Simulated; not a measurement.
# The hydrogen on a lattice site H_F in KAsF6 (R-3) at charge 0

How does the lattice of KAsF6 (R-3) respond to H_F at charge 0, and which states lie at the filling edge? The model is a cell of 64 host atoms with 1 F taken out and 1 H put in.

Method: plane-wave PAW DFT, PBEsol; relaxation and single points of a defect supercell.

## Step 1: The structure

The cell holds 64 atoms: 8 K, 8 As, 47 F and 1 H. Its edges and angles: a = 9.871 Å, b = 9.871 Å, c = 9.871 Å, α = 98.2°, β = 98.2°, γ = 98.2°. It derives from KAsF6 (space group R-3). Nearest the centre at fractional (0.388, 0.361, 0.538): H14 at 0.00 Å, As58 at 1.75 Å, F23 at 2.46 Å, F37 at 2.46 Å, F32 at 2.50 Å, F43 at 2.50 Å, K9 at 2.91 Å, F11 at 2.93 Å.

Coordinates:

```xyz
64
Lattice="7.4595 4.3068 4.8216 -7.4595 4.3068 4.8216 0.0000 -8.6135 4.8216" Properties=species:S:1:pos:R:3 pbc="T T T"
K     0.0000    0.0000    3.6162
As    0.0000    0.0000    0.0000
F    -2.4125    1.6239    3.4377
F    -0.2001   -2.9012    3.4377
F    -2.6126   -1.2774    3.7947
F     0.2001    2.9012    3.7947
F     2.4125   -1.6239    3.7947
F     2.6126    1.2774    3.4377
K     0.0000   -4.3068    6.0271
As    0.0000   -4.3068    2.4108
F    -2.4125   -2.6829    5.8485
F    -0.2001   -7.2080    5.8485
F    -2.6126   -5.5841    6.2056
H     0.2001   -1.4055    6.2056
F     2.4125   -5.9306    6.2056
F     2.6126   -3.0294    5.8485
K    -3.7298    2.1534    6.0271
As   -3.7298    2.1534    2.4108
F    -6.1423    3.7773    5.8485
F    -3.9298   -0.7478    5.8485
F    -6.3423    0.8760    6.2056
F    -3.5297    5.0546    6.2056
F    -1.3173    0.5295    6.2056
F    -1.1172    3.4307    5.8485
K    -3.7298   -2.1534    8.4379
As   -3.7298   -2.1534    4.8216
F    -6.1423   -0.5295    8.2594
F    -3.9298   -5.0546    8.2594
F    -6.3423   -3.4307    8.6164
F    -3.5297    0.7478    8.6164
F    -1.3173   -3.7773    8.6164
F    -1.1172   -0.8760    8.2594
K     3.7298    2.1534    6.0271
As    3.7298    2.1534    2.4108
F     1.3173    3.7773    5.8485
F     3.5297   -0.7478    5.8485
F     1.1172    0.8760    6.2056
F     3.9298    5.0546    6.2056
F     6.1423    0.5295    6.2056
F     6.3423    3.4307    5.8485
K     3.7298   -2.1534    8.4379
As    3.7298   -2.1534    4.8216
F     1.3173   -0.5295    8.2594
F     3.5297   -5.0546    8.2594
F     1.1172   -3.4307    8.6164
F     3.9298    0.7478    8.6164
F     6.1423   -3.7773    8.6164
F     6.3423   -0.8760    8.2594
K     0.0000    4.3068    8.4379
As    0.0000    4.3068    4.8216
F    -2.4125    5.9306    8.2594
F    -0.2001    1.4055    8.2594
F    -2.6126    3.0294    8.6164
F     0.2001    7.2080    8.6164
F     2.4125    2.6829    8.6164
F     2.6126    5.5841    8.2594
K     0.0000    0.0000   10.8487
As    0.0000    0.0000    7.2325
F    -2.4125    1.6239   10.6702
F    -0.2001   -2.9012   10.6702
F    -2.6126   -1.2774   11.0272
F     0.2001    2.9012   11.0272
F     2.4125   -1.6239   11.0272
F     2.6126    1.2774   10.6702
```

Known beforehand: the electronic dielectric constant, (1.98, 1.98, 2.03), and the static one, (8.00, 8.00, 5.61), from a response run on this crystal (DFPT, PBEsol) at that run's own cell.

The cell's shortest repeat is 9.9 Å.

## Step 2: Relaxation, PBEsol

Each atom starts 0.05 Å or so off its site in a random direction. Forces are taken at one point at (¼, ¼, ¼).

File q0.relax/input.yaml:

```yaml
crystal:
  lattice:
    - [3.72977323, 2.15338558, 2.41082324]
    - [-3.72977323, 2.15338558, 2.41082324]
    - [0.0, -4.30677116, 2.41082324]
  atoms:
    - { symbol: K, position: [0.5, 0.5, 0.5] }
    - { symbol: As, position: [0.0, 0.0, 0.0] }
    - { symbol: F, position: [0.27758829, 0.92441315, 0.22395147] }
    - { symbol: F, position: [0.22395147, 0.27758829, 0.92441315] }
    - { symbol: F, position: [0.07558685, 0.77604853, 0.72241171] }
    - { symbol: F, position: [0.77604853, 0.72241171, 0.07558685] }
    - { symbol: F, position: [0.72241171, 0.07558685, 0.77604853] }
    - { symbol: F, position: [0.92441315, 0.22395147, 0.27758829] }
  supercell: [2, 2, 2]
  defects: [{ substitution: { at: 13, symbol: H } }]
basis:
  ecutwfc: 420
  xc_grid: 2
hamiltonian:
  xc: pbesol
kpoints:
  mp_grid: { grid: [1, 1, 1], shift: [0.25, 0.25, 0.25] }
scf:
  occupations: { method: fixed }
  max_iter: 100
output:
  forces: true
  charged_corrections: { epsilon: [1.98, 1.98, 2.03], static_epsilon: [8.0, 8.0, 5.61] }
relax:
  f_tol: 0.02
  max_steps: 80
  random_displacement: { amplitude: 0.05, seed: 3880 }
checkpoint:
  write: "../q0.relax.run"
  compress: false
  write_wavefunctions: true
  write_every: 100000
```

The run is started by

```
$ dft run input.yaml --threads 4 --pin off --max-ram 7536MiB --backend cpu --events-out ev --progress --plain --runs-dir out
```

Numbers of over 12 decimals in the logs are rounded to 6 here.

The program printed:

```text
[... repeated set-up lines and file paths are left out, and long positions are rounded to six places ...]
Engine: dft, aarch64-unknown-linux-gnu
Pseudopotentials: kind: paw
Pseudopotential: K, paw, valence charge 9, recommended cutoff 420 eV (normal), K.paw
Pseudopotential: As, paw, valence charge 15, recommended cutoff 420 eV (normal), As.paw
Pseudopotential: F, paw, valence charge 7, recommended cutoff 420 eV (normal), F.paw
Pseudopotential: H, paw, valence charge 1, recommended cutoff 420 eV (normal), H.paw
Functional definition: PBEsol
  exchange = pbesol_x
  correlation = pbesol_c
Crystal: 64 atoms, lattice volume = 929.417 Å³
Basis set: ecut = 420 eV, 18215 PW (Γ), exchange–correlation on 144×144×144 points (8 copies of the dense FFT grid, shifted against one another)
Bands: 325, of which v1, the nominal top of the filled ones, is band 261 counted from 1 (260 counted from 0)
Symmetry: 1 space group operations
k-points: 1
Non-local potential: K, projectors of the file, l = 0: 3, l = 1: 2, l = 2: 2
Non-local potential: As, projectors of the file, l = 0: 2, l = 1: 2, l = 2: 3, l = 3: 1
Non-local potential: F, projectors of the file, l = 0: 2, l = 1: 2, l = 2: 1
Non-local potential: H, projectors of the file, l = 0: 2, l = 1: 1
PAW form: soft (Blöchl's): semilocal exchange-correlation on the pseudo side does not see the compensation charge
PAW frozen core: K, regenerated for the run's functional, and the local potential with it (the file was generated under x = pbe(κ = 0.804, μ = 0.219515), c = pbe(β = 0.066725))
PAW frozen core: As, regenerated for the run's functional, and the local potential with it (the file was generated under x = pbe(κ = 0.804, μ = 0.219515), c = pbe(β = 0.066725))
PAW frozen core: F, regenerated for the run's functional, and the local potential with it (the file was generated under x = pbe(κ = 0.804, μ = 0.219515), c = pbe(β = 0.066725))
PAW one-centre angular grid: K, 110 points (default); XC on 64 Gauss nodes
PAW one-centre angular grid: As, 590 points (default); XC on 64 Gauss nodes
PAW one-centre angular grid: F, 110 points (default); XC on 64 Gauss nodes
PAW one-centre angular grid: H, 110 points (default); XC on 64 Gauss nodes
Initial density: superposition of atomic densities (neutral atoms: chi_scale 0, normalization atom), corrected by the library's trained network
Initial wavefunctions: pseudopotential atomic-orbital guess
Functional: x = pbesol(κ = 0.804, μ = 0.123457), c = pbesol(β = 0.046)
SCF iter   1: F=—  HF=-88289.999858 eV  |F-HF|=—  |Δ(HF+E_count)|=         —  Δρ=1.18e-2  dr2=8.04e-1  ethr=1.77e-3  ⟨swp⟩=4.0  Hψ=974  notcnv=0  defer=60
preconditioner: auto → Resta (q_TF=auto, 2.478 Å⁻¹)  ε∞=2.9  [insulator: Δε(μ)=4.241 eV  Ē_g=18.665 eV  n_scr=230 (ndim 8)  ℏωp=25.6 eV  f_vac=0.213  ε∞_Penn≈2.9]
SCF iter   2: F=—  HF=-88289.760820 eV  |F-HF|=—  |Δ(HF+E_count)|=   2.39e-1  Δρ=1.72e-3  dr2=1.75e-2  ethr=1.54e-4  ⟨swp⟩=2.0  Hψ=528  notcnv=0  defer=62
SCF iter   3: F=—  HF=-88289.757929 eV  |F-HF|=—  |Δ(HF+E_count)|=   2.89e-3  Δρ=7.54e-4  dr2=6.09e-3  ethr=3.35e-6  ⟨swp⟩=2.0  Hψ=532  notcnv=0  defer=62
SCF iter   4: F=—  HF=-88289.757921 eV  |F-HF|=—  |Δ(HF+E_count)|=   7.80e-6  Δρ=3.79e-4  dr2=1.72e-3  ethr=1.17e-6  ⟨swp⟩=2.0  Hψ=420  notcnv=0  defer=62
SCF iter   5: F=—  HF=-88289.757391 eV  |F-HF|=—  |Δ(HF+E_count)|=   5.31e-4  Δρ=1.21e-4  dr2=2.30e-4  ethr=3.29e-7  ⟨swp⟩=2.0  Hψ=531  notcnv=0  defer=62
SCF iter   6: F=—  HF=-88289.757341 eV  |F-HF|=—  |Δ(HF+E_count)|=   4.95e-5  Δρ=7.00e-5  dr2=3.92e-5  ethr=4.40e-8  ⟨swp⟩=2.0  Hψ=506  notcnv=0  defer=62
SCF iter   7: F=-88289.757337 eV  HF=-88289.757336 eV  |F-HF|=1.08e-6  |Δ(HF+E_count)|=   4.99e-6  Δρ=1.86e-5  dr2=2.60e-6  ethr=1.92e-9  ⟨swp⟩=4.0  Hψ=937  notcnv=0
SCF 1 converged in 7 iterations: F = -88289.757337 eV  dr2 = 2.60e-6
  greatest PAW one-centre occupation: 1.000 electrons in one spin orbital (limit 2), on the As atom at site 57 (counted from 0), in its partial waves of l = 2
relax step   1: F+E_penalty+E_count = -88289.75733717 eV  Δ(F+E_penalty+E_count) = +0.000e0 eV  max|allowed force component| = 3.158e0 eV/Å  Δτ_max = 0.0000 Å  (7 SCF iters, dr2 threshold 1.00e-5 eV, accepted)
[... the SCF cycles and remarks between the steps are left out from here to the last step ...]
relax step   2: F+E_penalty+E_count = -88291.16987572 eV  Δ(F+E_penalty+E_count) = -1.413e0 eV  max|allowed force component| = 1.861e0 eV/Å  Δτ_max = 0.1952 Å  (6 SCF iters, dr2 threshold 1.00e-4 eV, accepted)
relax step   3: F+E_penalty+E_count = -88291.67864438 eV  Δ(F+E_penalty+E_count) = -5.088e-1 eV  max|allowed force component| = 3.328e-1 eV/Å  Δτ_max = 0.2000 Å  (7 SCF iters, dr2 threshold 1.00e-4 eV, accepted)
relax step   4: F+E_penalty+E_count = -88291.70412793 eV  Δ(F+E_penalty+E_count) = -2.548e-2 eV  max|allowed force component| = 3.293e-1 eV/Å  Δτ_max = 0.1936 Å  (7 SCF iters, dr2 threshold 6.92e-6 eV, accepted)
relax step   5: F+E_penalty+E_count = -88291.71996479 eV  Δ(F+E_penalty+E_count) = -1.584e-2 eV  max|allowed force component| = 9.388e-2 eV/Å  Δτ_max = 0.0611 Å  (7 SCF iters, dr2 threshold 6.78e-6 eV, accepted)
relax step   6: F+E_penalty+E_count = -88291.72504801 eV  Δ(F+E_penalty+E_count) = -5.083e-3 eV  max|allowed force component| = 2.785e-2 eV/Å  Δτ_max = 0.0605 Å  (7 SCF iters, dr2 threshold 7.16e-7 eV, accepted)
relax step   7: F+E_penalty+E_count = -88291.72651290 eV  Δ(F+E_penalty+E_count) = -1.465e-3 eV  max|allowed force component| = 2.281e-2 eV/Å  Δτ_max = 0.0357 Å  (8 SCF iters, accepted)
SCF iter   1: F=—  HF=-88291.728870 eV  |F-HF|=—  |Δ(HF+E_count)|=         —  Δρ=2.59e-3  dr2=1.32e-2  ethr=2.57e-5  ⟨swp⟩=5.0  Hψ=664  notcnv=0  defer=61
SCF iter   2: F=—  HF=-88291.726328 eV  |F-HF|=—  |Δ(HF+E_count)|=   2.54e-3  Δρ=1.24e-3  dr2=2.72e-3  ethr=2.54e-6  ⟨swp⟩=2.0  Hψ=494  notcnv=0  defer=61
SCF iter   3: F=—  HF=-88291.726223 eV  |F-HF|=—  |Δ(HF+E_count)|=   1.04e-4  Δρ=1.78e-4  dr2=1.27e-4  ethr=5.21e-7  ⟨swp⟩=2.0  Hψ=530  notcnv=0  defer=61
SCF iter   4: F=—  HF=-88291.726206 eV  |F-HF|=—  |Δ(HF+E_count)|=   1.70e-5  Δρ=6.84e-5  dr2=2.38e-5  ethr=2.43e-8  ⟨swp⟩=2.0  Hψ=495  notcnv=0  defer=56
SCF iter   5: F=—  HF=-88291.726859 eV  |F-HF|=—  |Δ(HF+E_count)|=   6.53e-4  Δρ=2.22e-5  dr2=2.46e-6  ethr=4.57e-9  ⟨swp⟩=2.0  Hψ=475  notcnv=0  defer=56
SCF iter   6: F=—  HF=-88291.726860 eV  |F-HF|=—  |Δ(HF+E_count)|=   5.73e-7  Δρ=8.24e-6  dr2=4.25e-7  ethr=4.72e-10  ⟨swp⟩=2.0  Hψ=495  notcnv=0  defer=56
SCF iter   7: F=-88291.726860 eV  HF=-88291.726860 eV  |F-HF|=2.85e-8  |Δ(HF+E_count)|=   1.63e-8  Δρ=1.97e-6  dr2=4.45e-8  ethr=1.92e-11  ⟨swp⟩=4.0  Hψ=964  notcnv=0
SCF 8 converged in 7 iterations: F = -88291.726860 eV  dr2 = 4.45e-8
relax step   8: F+E_penalty+E_count = -88291.72685968 eV  Δ(F+E_penalty+E_count) = -3.468e-4 eV  max|allowed force component| = 1.872e-2 eV/Å  Δτ_max = 0.0184 Å  (7 SCF iters, accepted)
NSCF: frozen V_eff on 1 k-points
the band table was solved once a step of the walk had ended and its energy, with any forces and stress, was formed, with the checks that follow a solve (1371 applications of the Hamiltonian). They found nothing against the state; [...]
SCF converged after 7 iterations
Free energy (F): -88291.726860 eV
Harris-Foulkes:  -88291.726860 eV  (|F-HF|=2.85e-8)
Internal energy: -88291.726860 eV  (E = F + TS)
E sigma→0 (E₀):  -88291.726860 eV
Fermi energy:    0.879551 eV
--- Per-component energies (eV) ---
  E_band       = -5962.238614
  E_kinetic    = 12553.995975
  E_local      = -58767.467248  (includes V_loc(G=0)·N_el)
  E_nonlocal   = -1702.362063
  E_hartree    = 25122.425275
  E_xc         = -5372.843816
  E_vxc        = -6686.605385  (∫ρ·V_xc dr)
  E_paw        = -29616.604363  (= ΣΔE_a)
  E_vpaw       = -1604.741186  (= ΣTr[D̂ρ^β])
  E_aug_tail   = 0.094185  (compensation charges beyond the density's cutoff)
  E_ewald      = -30519.554120
  E_core_change = 10.589315  (= ΣΔE_core)
  E_smearing   = -0.000000  (= −TS)
  E_closure    = 0.000000  (closes the sum)
  Σ components = -88291.726860   (vs F -88291.726860, Δ=0.00e0)
--- Forces (eV/Å), atoms counted from 1 ---
  atom   1  K     -0.00049543    -0.00017538    -0.00245947
  atom   2  As    -0.00085756     0.01872057     0.00391118
  [... 6 atoms left out ...]
  atom   9  K      0.00101535     0.00039271    -0.00156177
  [... 1 atom left out ...]
  atom  11  F      0.00477831    -0.00102258     0.00341615
  [... 2 atoms left out ...]
  atom  14  H     -0.00075297     0.00543046    -0.00075259
  [... 1 atom left out ...]
  atom  16  F     -0.00245447     0.00065834     0.00007413
  [... 6 atoms left out ...]
  atom  23  F      0.00067225    -0.00386109    -0.00015435
  [... 8 atoms left out ...]
  atom  32  F      0.00329235    -0.00158261    -0.00508544
  [... 4 atoms left out ...]
  atom  37  F      0.00150960    -0.00088761     0.00232260
  [... 5 atoms left out ...]
  atom  43  F     -0.00009129    -0.00268130     0.00030444
  [... 14 atoms left out ...]
  atom  58  As    -0.00442412     0.00084801     0.00673757
  [... 6 atoms left out ...]
  max |Σ_I F_I| component: 1.59e-4 eV/Å
--- Band table (eV) ---
  k-point 0: bands = ["-34.6785", "-34.6765", "-34.6547", "-34.6530", [... 317 left out ...] "13.3102", "13.3360", "13.3665", "13.3738"]
--- Relaxed structure (8 steps of the walk, 8 accepted, 0 SCFs on fresh bases) ---
  F+E_penalty+E_count = -88291.72685968 eV   max|allowed force component| = 1.872e-2 eV/Å
  atoms:
    - { symbol: K, position: [0.252380, 0.254536, 0.236212] }
    - { symbol: As, position: [-0.003932, -0.003562, 0.004754] }
    [... 6 atoms left out ...]
    - { symbol: K, position: [0.233464, 0.236125, 0.765056] }
    [... 1 atom left out ...]
    - { symbol: F, position: [0.152905, 0.452139, 0.604777] }
    [... 2 atoms left out ...]
    - { symbol: H, position: [0.413159, 0.387692, 0.554737] }
    [... 1 atom left out ...]
    - { symbol: F, position: [0.456312, 0.133982, 0.629604] }
    [... 6 atoms left out ...]
    - { symbol: F, position: [0.357199, 0.530617, 0.386405] }
    [... 8 atoms left out ...]
    - { symbol: F, position: [0.475316, 0.631459, 0.634236] }
    [... 4 atoms left out ...]
    - { symbol: F, position: [0.534510, 0.377365, 0.362397] }
    [... 5 atoms left out ...]
    - { symbol: F, position: [0.654873, 0.475794, 0.610780] }
    [... 14 atoms left out ...]
    - { symbol: As, position: [0.502070, 0.499172, 0.501323] }
    [... 6 atoms left out ...]
```

The job ended after 100 s (4 threads of Arm Neoverse V2, shared host; peak memory 1.9 GiB).

The steps of the relaxation:

```csv
step,energy less that of the first step (eV),largest force component (eV/Å)
1,0.0000,3.1579
2,-1.4125,1.8613
3,-1.9213,0.3328
4,-1.9468,0.3293
5,-1.9626,0.0939
6,-1.9677,0.0279
7,-1.9692,0.0228
8,-1.9695,0.0187
```

The atoms that moved most (Å, from the sites as typed, ahead of the random displacement, the mean shift of all atoms taken out):

```csv
atom,dx,dy,dz,length
H14,-0.012,0.074,0.328,0.337
K9,-0.021,-0.263,-0.076,0.275
F16,-0.210,0.146,0.031,0.257
F30,-0.225,0.019,0.046,0.230
F32,-0.049,0.177,0.133,0.227
F11,0.179,0.077,-0.018,0.196
F64,0.183,-0.002,0.063,0.194
F59,-0.176,-0.063,0.045,0.192
```

The largest force component ends at 0.0187 eV/Å, within the tolerance of 0.02 eV/Å. The energy fell by 1.97 eV, counted from the randomly displaced start.

Neighbours of H14 at the end:

```csv
atom,distance (Å)
As58,1.510
F43,2.378
F37,2.383
F23,2.384
F32,2.385
F16,2.782
F11,2.826
F45,3.028
```

(Part 1 of 2 ends here.)

[Logs are printed without paths, hosts, clocks, repeated set-up lines and the standing remarks that a program may print on its own settings, such as how far it seeks lower states.]

[Hosts, paths, dates, database ids (printed as entryN), source tags and the programs' standing remarks are cut or masked in the printed files.]

[A defect's name tells the site on which it was built; relaxed atoms can leave that site.]

[For some hosts the program warned that the k-mesh of the response run may be too coarse for force constants and the static dielectric constant; such warnings are not shown here.]
